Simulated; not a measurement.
# CdF2: the band gap under zero-point and thermal motion, part 3 of 5

Aim: by how much do lattice vibrations shift the gap of CdF2 at 0 K and on heating? The cell was relaxed beforehand at this level; its volume lies 4.9 % under that of the starting entry.

DFT LDA, scalar-relativistic, plane waves, PAW; PAW set soft_1.

So far, gap on the ground-state mesh (eV): step 2 (tighter thresholds) 2.99; step 3 (curvature at the band edges) 2.99; step 5 (phonons) 3.02. Also highest frequency (cm⁻¹): step 5 410.

### Step 6. Reference at rest

The undisplaced cell with the same mesh and settings, so that errors cancel in the differences.

System of this step: CdF2. The cell holds 81 atoms: 27 Cd and 54 F. Cell: a = 11.239 Å, b = 11.239 Å, c = 11.239 Å, α = 60.0°, β = 60.0°, γ = 60.0°. It derives from CdF2, repeated 3×3×3.

input.yaml

```yaml
crystal:
  lattice:
    - [0.0, 7.9468328721, 7.9468328721]
    - [7.9468328721, 0.0, 7.9468328721]
    - [7.9468328721, 7.9468328721, 0.0]
  atoms:
    - { symbol: Cd, position: [0.0, 0.0, 0.0] }
    - { symbol: Cd, position: [0.3333333333, 0.0, 0.0] }
    - { symbol: Cd, position: [0.6666666667, 0.0, 0.0] }
    - { symbol: Cd, position: [0.0, 0.3333333333, 0.0] }
    - { symbol: Cd, position: [0.3333333333, 0.3333333333, 0.0] }
    - { symbol: Cd, position: [0.6666666667, 0.3333333333, 0.0] }
    - { symbol: Cd, position: [0.0, 0.6666666667, 0.0] }
    - { symbol: Cd, position: [0.3333333333, 0.6666666667, 0.0] }
    - { symbol: Cd, position: [0.6666666667, 0.6666666667, 0.0] }
    - { symbol: Cd, position: [0.0, 0.0, 0.3333333333] }
    - { symbol: Cd, position: [0.3333333333, 0.0, 0.3333333333] }
    - { symbol: Cd, position: [0.6666666667, 0.0, 0.3333333333] }
    - { symbol: Cd, position: [0.0, 0.3333333333, 0.3333333333] }
    - { symbol: Cd, position: [0.3333333333, 0.3333333333, 0.3333333333] }
    - { symbol: Cd, position: [0.6666666667, 0.3333333333, 0.3333333333] }
    - { symbol: Cd, position: [0.0, 0.6666666667, 0.3333333333] }
    - { symbol: Cd, position: [0.3333333333, 0.6666666667, 0.3333333333] }
    - { symbol: Cd, position: [0.6666666667, 0.6666666667, 0.3333333333] }
    - { symbol: Cd, position: [0.0, 0.0, 0.6666666667] }
    - { symbol: Cd, position: [0.3333333333, 0.0, 0.6666666667] }
    - { symbol: Cd, position: [0.6666666667, 0.0, 0.6666666667] }
    - { symbol: Cd, position: [0.0, 0.3333333333, 0.6666666667] }
    - { symbol: Cd, position: [0.3333333333, 0.3333333333, 0.6666666667] }
    - { symbol: Cd, position: [0.6666666667, 0.3333333333, 0.6666666667] }
    - { symbol: Cd, position: [0.0, 0.6666666667, 0.6666666667] }
    - { symbol: Cd, position: [0.3333333333, 0.6666666667, 0.6666666667] }
    - { symbol: Cd, position: [0.6666666667, 0.6666666667, 0.6666666667] }
    - { symbol: F, position: [0.0833333333, 0.0833333333, 0.0833333333] }
    - { symbol: F, position: [0.4166666667, 0.0833333333, 0.0833333333] }
    - { symbol: F, position: [0.75, 0.0833333333, 0.0833333333] }
    - { symbol: F, position: [0.0833333333, 0.4166666667, 0.0833333333] }
    - { symbol: F, position: [0.4166666667, 0.4166666667, 0.0833333333] }
    - { symbol: F, position: [0.75, 0.4166666667, 0.0833333333] }
    - { symbol: F, position: [0.0833333333, 0.75, 0.0833333333] }
    - { symbol: F, position: [0.4166666667, 0.75, 0.0833333333] }
    - { symbol: F, position: [0.75, 0.75, 0.0833333333] }
    - { symbol: F, position: [0.0833333333, 0.0833333333, 0.4166666667] }
    - { symbol: F, position: [0.4166666667, 0.0833333333, 0.4166666667] }
    - { symbol: F, position: [0.75, 0.0833333333, 0.4166666667] }
    - { symbol: F, position: [0.0833333333, 0.4166666667, 0.4166666667] }
    - { symbol: F, position: [0.4166666667, 0.4166666667, 0.4166666667] }
    - { symbol: F, position: [0.75, 0.4166666667, 0.4166666667] }
    - { symbol: F, position: [0.0833333333, 0.75, 0.4166666667] }
    - { symbol: F, position: [0.4166666667, 0.75, 0.4166666667] }
    - { symbol: F, position: [0.75, 0.75, 0.4166666667] }
    - { symbol: F, position: [0.0833333333, 0.0833333333, 0.75] }
    - { symbol: F, position: [0.4166666667, 0.0833333333, 0.75] }
    - { symbol: F, position: [0.75, 0.0833333333, 0.75] }
    - { symbol: F, position: [0.0833333333, 0.4166666667, 0.75] }
    - { symbol: F, position: [0.4166666667, 0.4166666667, 0.75] }
    - { symbol: F, position: [0.75, 0.4166666667, 0.75] }
    - { symbol: F, position: [0.0833333333, 0.75, 0.75] }
    - { symbol: F, position: [0.4166666667, 0.75, 0.75] }
    - { symbol: F, position: [0.75, 0.75, 0.75] }
    - { symbol: F, position: [0.25, 0.25, 0.25] }
    - { symbol: F, position: [0.5833333333, 0.25, 0.25] }
    - { symbol: F, position: [0.9166666667, 0.25, 0.25] }
    - { symbol: F, position: [0.25, 0.5833333333, 0.25] }
    - { symbol: F, position: [0.5833333333, 0.5833333333, 0.25] }
    - { symbol: F, position: [0.9166666667, 0.5833333333, 0.25] }
    - { symbol: F, position: [0.25, 0.9166666667, 0.25] }
    - { symbol: F, position: [0.5833333333, 0.9166666667, 0.25] }
    - { symbol: F, position: [0.9166666667, 0.9166666667, 0.25] }
    - { symbol: F, position: [0.25, 0.25, 0.5833333333] }
    - { symbol: F, position: [0.5833333333, 0.25, 0.5833333333] }
    - { symbol: F, position: [0.9166666667, 0.25, 0.5833333333] }
    - { symbol: F, position: [0.25, 0.5833333333, 0.5833333333] }
    - { symbol: F, position: [0.5833333333, 0.5833333333, 0.5833333333] }
    - { symbol: F, position: [0.9166666667, 0.5833333333, 0.5833333333] }
    - { symbol: F, position: [0.25, 0.9166666667, 0.5833333333] }
    - { symbol: F, position: [0.5833333333, 0.9166666667, 0.5833333333] }
    - { symbol: F, position: [0.9166666667, 0.9166666667, 0.5833333333] }
    - { symbol: F, position: [0.25, 0.25, 0.9166666667] }
    - { symbol: F, position: [0.5833333333, 0.25, 0.9166666667] }
    - { symbol: F, position: [0.9166666667, 0.25, 0.9166666667] }
    - { symbol: F, position: [0.25, 0.5833333333, 0.9166666667] }
    - { symbol: F, position: [0.5833333333, 0.5833333333, 0.9166666667] }
    - { symbol: F, position: [0.9166666667, 0.5833333333, 0.9166666667] }
    - { symbol: F, position: [0.25, 0.9166666667, 0.9166666667] }
    - { symbol: F, position: [0.5833333333, 0.9166666667, 0.9166666667] }
    - { symbol: F, position: [0.9166666667, 0.9166666667, 0.9166666667] }
kpoints:
  mp_grid: { grid: [2, 2, 2] }
hamiltonian:
  xc: lda
  pseudopotentials: { kind: paw, paw: { folder: soft_1 }, xc_functional: pbe }
scf:
  occupations: { method: gaussian, width: 0.01 }
  n_extra_bands: 20
output:
  stress: true
  eigenvalues: true
  eigenstates:
    kpoints:
      - [0.249996514, 0.5, 0.749996514]
      - [0.5, 0.249996514, 0.749996514]
      - [0.249996514, 0.749996514, 0.5]
      - [0.0, 0.0, 0.0]
```

Run with:

```bash
$ dft run input.yaml --threads 4 --pin off --max-ram 10240MiB --backend cpu --events-out ev --progress --plain --runs-dir out
```

Numbers of over 12 decimals in the logs are rounded to 6 here.

The program printed:

```text
[...]
Crystal: 81 atoms, lattice volume = 1003.719 Å³
Basis set: ecut = 420 eV, 19603 PW (Γ)
Bands: 479, of which v1, the nominal top of the filled ones, is band 459 counted from 1 (458 counted from 0)
Symmetry: 1296 space group operations
[...]
k-points: 3 of 8
[...]
SCF iter   1: F=—  HF=-262222.746293 eV  |F-HF|=—  |Δ(HF+E_count)|=         —  Δρ=2.30e-1  dr2=4.52e2  ethr=3.10e-3  ⟨swp⟩=5.3  Hψ=5021  notcnv=0
[...]
SCF iter  10: F=-262073.185315 eV  HF=-262073.185315 eV  |F-HF|=5.82e-11  |Δ(HF+E_count)|=   5.68e-8  Δρ=2.89e-7  dr2=5.75e-10  ethr=1.09e-11  ⟨swp⟩=10.0  Hψ=5416  notcnv=0
SCF 1 converged in 10 iterations: F = -262073.185315 eV  dr2 = 5.75e-10
[...]
SCF converged after 10 iterations
Free energy (F): -262073.185315 eV
[...]
Internal energy: -262073.185315 eV  (E = F + TS)
E sigma→0 (E₀):  -262073.185315 eV
Fermi energy:    8.274429 eV
[...]
--- Stress (GPa, compression-positive) ---
       -0.006098      -0.000000       0.000000
       -0.000000      -0.006098      -0.000000
       -0.000000       0.000000      -0.006098
  P = ⅓ Tr σ = -0.0061 GPa (-0.061 kbar)
--- Band table (eV) ---
  k-point 0: bands = [... 455 lower, 6.5725, 6.5725, 6.5725, 6.5725, 9.7795, 12.7690, 12.7690, 12.7690, ... 16 higher]
  k-point 1: bands = [... 455 lower, 6.6693, 6.6693, 6.6693, 6.6693, 10.8028, 10.8028, 12.5415, 12.5415, ... 16 higher]
  k-point 2: bands = [... 455 lower, 6.7693, 6.7693, 6.7693, 6.7693, 11.0205, 11.0205, 12.0075, 12.0075, ... 16 higher]
```

Elapsed: 2.1 min, on 4 threads of Arm Neoverse V1, shared host; peak memory 8.7 GiB; 8.3 min of CPU time.

Numbers from this step:

- free energy: -262073.1853 eV
- pressure: -0.006098 GPa

From the run's Fermi level; bands 1 to 459 are filled. Levels at the listed points:

| k1 | k2 | k3 | band 457 (eV) | band 458 (eV) | band 459 (eV) | band 460 (eV) | band 461 (eV) | band 462 (eV) |
| --- | --- | --- | --- | --- | --- | --- | --- | --- |
| 0.25 | 0.5 | 0.75 | -1.552 | -1.552 | -1.484 | 3.031 | 3.031 | 3.031 |
| 0.5 | 0.25 | 0.75 | -1.552 | -1.552 | -1.484 | 3.031 | 3.031 | 3.031 |
| 0.25 | 0.75 | 0.5 | -1.552 | -1.552 | -1.484 | 3.031 | 3.031 | 3.031 |
| 0 | 0 | 0 | -1.702 | -1.702 | -1.702 | 1.505 | 4.495 | 4.495 |

The run ends at a pressure of -0.01 GPa.

### Step 7. Thermal line, sign 1

All modes are displaced at once by their r.m.s. amplitudes at 0 K with random signs.

input.yaml

```yaml
crystal:
  lattice:
    - [0.0, 7.9468328721, 7.9468328721]
    - [7.9468328721, 0.0, 7.9468328721]
    - [7.9468328721, 7.9468328721, 0.0]
  atoms:
    - { symbol: Cd, position: [0.0039139297, -0.0039357434, -0.0027207945] }
    - { symbol: Cd, position: [0.3315188235, 0.0049464959, -0.0007827761] }
    - { symbol: Cd, position: [0.6657149675, 0.0013825563, -0.0042705453] }
    - { symbol: Cd, position: [-0.0034024797, 0.3312791414, 0.0003930629] }
    - { symbol: Cd, position: [0.3257182571, 0.3315928484, 0.0034382971] }
    - { symbol: Cd, position: [0.6645411247, 0.3362826404, -0.0015919029] }
    - { symbol: Cd, position: [-0.0028932361, 0.6732892908, -0.0060279401] }
    - { symbol: Cd, position: [0.3348872964, 0.6681247657, -0.0002573777] }
    - { symbol: Cd, position: [0.6673199817, 0.66290537, 0.0015302549] }
    - { symbol: Cd, position: [0.0012042607, -0.0017408674, 0.3302782103] }
    - { symbol: Cd, position: [0.3307462075, -0.0003086746, 0.3385254366] }
    - { symbol: Cd, position: [0.6599040423, 0.0046109476, 0.3304990769] }
    - { symbol: Cd, position: [0.0002042675, 0.3349368054, 0.3329105083] }
    - { symbol: Cd, position: [0.3392975757, 0.3304106663, 0.3314673304] }
    - { symbol: Cd, position: [0.6659386669, 0.3347370465, 0.3306969646] }
    - { symbol: Cd, position: [0.0057305037, 0.6571172581, 0.328472165] }
    - { symbol: Cd, position: [0.3362020094, 0.661138323, 0.3384335867] }
    - { symbol: Cd, position: [0.6654515146, 0.6730581615, 0.3302185332] }
    - { symbol: Cd, position: [-0.0060855931, 0.0014968466, 0.6726927167] }
    - { symbol: Cd, position: [0.3301786085, 0.005565998, 0.6746536812] }
    - { symbol: Cd, position: [0.6683700187, -0.0021050856, 0.6659450794] }
    - { symbol: Cd, position: [0.0005756471, 0.337723312, 0.666811378] }
    - { symbol: Cd, position: [0.3331571122, 0.3315560739, 0.6659456433] }
    - { symbol: Cd, position: [0.6654401673, 0.3305908957, 0.6735964391] }
    - { symbol: Cd, position: [0.000397325, 0.66878819, 0.6645184745] }
    - { symbol: Cd, position: [0.3368594888, 0.6637269765, 0.6696651847] }
    - { symbol: Cd, position: [0.6711896533, 0.6640810192, 0.6605929093] }
    - { symbol: F, position: [0.0907011282, 0.0745276601, 0.0858690175] }
    - { symbol: F, position: [0.4155849849, 0.079972064, 0.0923233889] }
    - { symbol: F, position: [0.7506389579, 0.0796241083, 0.0841886438] }
    - { symbol: F, position: [0.0778943954, 0.4082491523, 0.0932985553] }
    - { symbol: F, position: [0.4244397129, 0.4135775518, 0.0872809319] }
    - { symbol: F, position: [0.7519600359, 0.4181966409, 0.080915732] }
    - { symbol: F, position: [0.082018545, 0.7361375338, 0.0958517862] }
    - { symbol: F, position: [0.4115948513, 0.7462014554, 0.0868998764] }
    - { symbol: F, position: [0.7450101507, 0.770463055, 0.072148176] }
    - { symbol: F, position: [0.0769727143, 0.0870809177, 0.415993676] }
    - { symbol: F, position: [0.4085606578, 0.0925546054, 0.4190941567] }
    - { symbol: F, position: [0.7546336054, 0.0821702034, 0.4131226208] }
    - { symbol: F, position: [0.0792968056, 0.4141296591, 0.4269050976] }
    - { symbol: F, position: [0.4215604729, 0.415983711, 0.4147094146] }
    - { symbol: F, position: [0.7453708806, 0.4151157482, 0.4173831718] }
    - { symbol: F, position: [0.0917329095, 0.756681957, 0.4021759428] }
    - { symbol: F, position: [0.4189334047, 0.7513833619, 0.4150516415] }
    - { symbol: F, position: [0.7472086442, 0.7549254474, 0.4248814485] }
    - { symbol: F, position: [0.0918450898, 0.0963825704, 0.7382510801] }
    - { symbol: F, position: [0.4218106791, 0.0867550966, 0.7504287437] }
    - { symbol: F, position: [0.7536993714, 0.0684584032, 0.7658223651] }
    - { symbol: F, position: [0.0926561053, 0.4197265624, 0.7373629244] }
    - { symbol: F, position: [0.4197701924, 0.4115906554, 0.7551849648] }
    - { symbol: F, position: [0.7558659862, 0.4018274899, 0.7563880216] }
    - { symbol: F, position: [0.0884085661, 0.7506442496, 0.7506585264] }
    - { symbol: F, position: [0.4235276228, 0.752640694, 0.7518951883] }
    - { symbol: F, position: [0.7643989706, 0.7419620007, 0.7335413832] }
    - { symbol: F, position: [0.250369174, 0.2491664744, 0.2535512141] }
    - { symbol: F, position: [0.5832412069, 0.2637923796, 0.2424413572] }
    - { symbol: F, position: [0.9126424895, 0.2555013327, 0.2544742122] }
    - { symbol: F, position: [0.2537218165, 0.5832364091, 0.2483350072] }
    - { symbol: F, position: [0.5912019263, 0.5818191074, 0.2459216143] }
    - { symbol: F, position: [0.9150437716, 0.5885917836, 0.2436304375] }
    - { symbol: F, position: [0.2577291619, 0.9225843413, 0.2417249881] }
    - { symbol: F, position: [0.5732546532, 0.9292476482, 0.2497081255] }
    - { symbol: F, position: [0.9190325341, 0.9090017521, 0.243451951] }
    - { symbol: F, position: [0.2525558421, 0.2460390221, 0.5836726877] }
    - { symbol: F, position: [0.5897186386, 0.2472195576, 0.5825314894] }
    - { symbol: F, position: [0.9122456219, 0.251624981, 0.5891754044] }
    - { symbol: F, position: [0.2555208504, 0.5793868851, 0.584945553] }
    - { symbol: F, position: [0.5815543863, 0.5785290248, 0.5867302561] }
    - { symbol: F, position: [0.9125901854, 0.5881587544, 0.5779673287] }
    - { symbol: F, position: [0.2456044593, 0.9199283192, 0.5869650829] }
    - { symbol: F, position: [0.5773813455, 0.9281841062, 0.5844852769] }
    - { symbol: F, position: [0.9166684522, 0.9080115899, 0.5844265662] }
    - { symbol: F, position: [0.2296755929, 0.2542649825, 0.9340898113] }
    - { symbol: F, position: [0.5751010242, 0.2537460007, 0.9197867472] }
    - { symbol: F, position: [0.9099212859, 0.2452613633, 0.921138294] }
    - { symbol: F, position: [0.2569997082, 0.5800010328, 0.9234939605] }
    - { symbol: F, position: [0.583821369, 0.5763582608, 0.9192181258] }
    - { symbol: F, position: [0.9141468203, 0.5765566738, 0.9167248826] }
    - { symbol: F, position: [0.2447753667, 0.9148669687, 0.9224543245] }
    - { symbol: F, position: [0.5898476886, 0.9226159384, 0.907832365] }
    - { symbol: F, position: [0.936401181, 0.9119390301, 0.909332573] }
kpoints:
  mp_grid: { grid: [2, 2, 2] }
hamiltonian:
  xc: lda
  pseudopotentials: { kind: paw, paw: { folder: soft_1 }, xc_functional: pbe }
scf:
  occupations: { method: gaussian, width: 0.01 }
  n_extra_bands: 20
output:
  forces: true
  stress: true
  eigenvalues: true
  eigenstates:
    kpoints:
      - [0.249996514, 0.5, 0.749996514]
      - [0.5, 0.249996514, 0.749996514]
      - [0.249996514, 0.749996514, 0.5]
      - [0.0, 0.0, 0.0]
```

The program printed:

```text
[...]
Crystal: 81 atoms, lattice volume = 1003.719 Å³
Basis set: ecut = 420 eV, 19603 PW (Γ)
Bands: 479, of which v1, the nominal top of the filled ones, is band 459 counted from 1 (458 counted from 0)
Symmetry: 1 space group operations
[...]
k-points: 8
[...]
SCF iter   1: F=—  HF=-262220.670730 eV  |F-HF|=—  |Δ(HF+E_count)|=         —  Δρ=2.29e-1  dr2=4.51e2  ethr=3.10e-3  ⟨swp⟩=5.1  Hψ=12939  notcnv=0  defer=3
[...]
SCF iter  12: F=-262071.402945 eV  HF=-262071.402945 eV  |F-HF|=1.61e-8  |Δ(HF+E_count)|=   8.90e-8  Δρ=2.43e-6  dr2=4.32e-8  ethr=1.09e-11  ⟨swp⟩=8.0  Hψ=16922  notcnv=0
SCF 1 converged in 12 iterations: F = -262071.402945 eV  dr2 = 4.32e-8
[...]
SCF converged after 12 iterations
Free energy (F): -262071.402945 eV
[...]
Internal energy: -262071.402945 eV  (E = F + TS)
E sigma→0 (E₀):  -262071.402945 eV
Fermi energy:    8.325089 eV
[...]
--- Forces (eV/Å), atoms counted from 1 ---
  atom   1  Cd     0.49881335     0.06113466    -0.09238285
  atom   2  Cd    -0.20448335     0.50203494     0.01430612
  atom   3  Cd     1.37273513     0.20035318     0.17268018
  atom   4  Cd     0.21422467    -0.07451338    -0.49235246
  atom   5  Cd     0.27756334     0.53336202     0.26911633
  atom   6  Cd    -0.29877986     0.29866249    -0.27265408
  atom   7  Cd    -0.31246624     0.65384272    -0.39155890
  atom   8  Cd    -0.10085214     0.22832263    -0.28970466
  atom   9  Cd     0.02351763    -0.54145270     0.14480040
  atom  10  Cd     0.11388441    -0.05962524     0.08691039
  atom  11  Cd     0.31219189    -0.26425782    -0.18081437
  atom  12  Cd     0.17851344     0.43504616     0.35698265
  atom  13  Cd     0.30200127     0.18746307    -0.40388605
  atom  14  Cd     0.45140104    -0.41195138     0.01782600
  atom  15  Cd    -0.06133636     0.53096175     0.10118342
  atom  16  Cd     0.94086397     0.31141649     0.11688550
  atom  17  Cd    -0.01554218    -0.46789996     0.35322266
  atom  18  Cd    -0.04763255     0.23602012    -0.05394172
  atom  19  Cd    -0.61452428    -0.24876296     0.85779914
  atom  20  Cd    -0.79167556    -0.01107437    -0.06810164
  atom  21  Cd    -0.29603749    -0.02104743     0.31463347
  atom  22  Cd     0.02327842    -0.01429681    -0.23473886
  atom  23  Cd    -0.05032438     0.31189069     0.36064657
  atom  24  Cd    -0.44588107    -0.13811134     0.05033666
  atom  25  Cd    -0.55955397     0.20514378     0.22306242
  atom  26  Cd     0.25512786    -0.03983132     0.13641142
  atom  27  Cd     0.54698916     0.17047266    -0.43590628
  atom  28  F      0.27967438    -0.54625122    -0.21115966
  atom  29  F     -0.27683887    -0.54802044     0.34312691
  atom  30  F     -0.08776542    -0.19423296    -0.03224110
  atom  31  F      0.23765914    -0.40735028     0.73017991
  atom  32  F      0.06775158    -0.59613536    -0.39934418
  atom  33  F     -0.06676935     0.03973812     0.01365094
  atom  34  F     -0.52621271    -0.58217122     0.67867955
  atom  35  F      0.03542657     0.26053731     0.66797113
  atom  36  F     -0.58381173     0.79180698    -0.64469118
  atom  37  F      0.00105689     0.30502299    -0.18550557
  atom  38  F     -0.42716503     0.41842620    -0.06953157
  atom  39  F     -0.12269799    -0.17204770    -0.13843055
  atom  40  F     -0.49423912    -0.25641045     0.24435969
[...]
atom  70  F     -0.16267671     0.17501268    -0.07166690
  atom  71  F     -0.25102245    -0.08593615    -0.09200859
  atom  72  F      0.35518932     0.01802809     0.46643476
  atom  73  F     -0.93894792     0.08844953     0.60372859
  atom  74  F     -0.19269079     0.14747124    -0.13057636
  atom  75  F     -0.02599816     0.45228291     0.48090855
  atom  76  F     -0.21415869    -0.49203739    -0.23545074
  atom  77  F      0.17422060    -0.18441477     0.71481230
  atom  78  F      0.31719886     0.06513568     0.52169346
  atom  79  F     -0.10924582    -0.00493612     0.26193382
  atom  80  F     -0.27174318    -0.17318851    -1.02572539
  atom  81  F      0.42784655    -0.01593947    -0.12685027
  max |Σ_I F_I| component: 4.34e-5 eV/Å
--- Stress (GPa, compression-positive) ---
        0.881155      -0.071488      -0.295776
       -0.071488       0.883962      -0.016014
       -0.295776      -0.016014       1.015339
  P = ⅓ Tr σ = 0.9268 GPa (9.268 kbar)
--- Band table (eV; the first three rows and the last of 8) ---
  k-point 0: bands = [... 455 lower, 6.7540, 6.7702, 6.7798, 6.8309, 9.7582, 12.4856, 12.5985, 12.6193, ... 16 higher]
  k-point 1: bands = [... 455 lower, 6.7818, 6.8101, 6.8123, 6.8335, 10.7297, 10.8165, 12.3539, 12.3852, ... 16 higher]
  k-point 2: bands = [... 455 lower, 6.7863, 6.7912, 6.7979, 6.8487, 10.7020, 10.8396, 12.3677, 12.3997, ... 16 higher]
  k-point 7: bands = [... 455 lower, 6.7882, 6.7988, 6.8221, 6.8402, 10.7052, 10.8353, 12.3619, 12.4121, ... 16 higher]
```

It took 8.4 min on 4 threads; peak memory 9 GiB.

Numbers from this step:

* free energy: -262071.4029 eV
* pressure: 0.9268 GPa
* energy per atom: -3235.4494 eV

From the run's Fermi level; bands 1 to 459 are filled. Levels at the listed points:

| k1 | k2 | k3 | band 457 (eV) | band 458 (eV) | band 459 (eV) | band 460 (eV) | band 461 (eV) | band 462 (eV) |
| --- | --- | --- | --- | --- | --- | --- | --- | --- |
| 0.25 | 0.5 | 0.75 | -1.483 | -1.457 | -1.436 | 2.841 | 2.894 | 2.992 |
| 0.5 | 0.25 | 0.75 | -1.478 | -1.464 | -1.452 | 2.815 | 2.912 | 3.017 |
| 0.25 | 0.75 | 0.5 | -1.49 | -1.476 | -1.434 | 2.821 | 2.922 | 2.99 |
| 0 | 0 | 0 | -1.555 | -1.545 | -1.494 | 1.433 | 4.16 | 4.273 |

Force (size) by element, in eV/Å:

| element | atoms | mean | spread (r.m.s.) | least | largest |
| --- | --- | --- | --- | --- | --- |
| Cd | 27 | 0.58 | 0.26 | 0.16 | 1.40 |
| F | 54 | 0.58 | 0.27 | 0.08 | 1.18 |

The atoms with the largest values:

| atom | x, y, z (Å) | force (eV/Å) |
| --- | --- | --- |
| Cd3 | -0.02, 5.26, 5.30 | 1.37, 0.20, 0.17 |
| F36 | 6.70, 6.49, 12.04 | -0.58, 0.79, -0.64 |
| F54 | 11.73, 11.90, 11.97 | 1.01, -0.06, -0.58 |
| F48 | 6.63, 12.08, 6.53 | -0.34, -0.76, 0.76 |
| F73 | 9.44, 9.25, 3.85 | -0.94, 0.09, 0.60 |
| Cd19 | 5.36, 5.30, -0.04 | -0.61, -0.25, 0.86 |
| F80 | 14.55, 11.90, 12.02 | -0.27, -0.17, -1.03 |
| F34 | 6.61, 1.41, 6.50 | -0.53, -0.58, 0.68 |

The run ends at a pressure of 0.93 GPa, with forces up to 1.4 eV/Å.

(Continued in part 4 of 5.)

[Launcher and loader lines and one remark on files are left out of these logs.]

[Logs are printed without paths, hosts, clocks, repeated set-up lines and the standing remarks that a program may print on its own settings, such as how far it seeks lower states.]

[Hosts, paths, dates, database ids (printed as entryN), source tags and the programs' standing remarks are cut or masked in the printed files.]
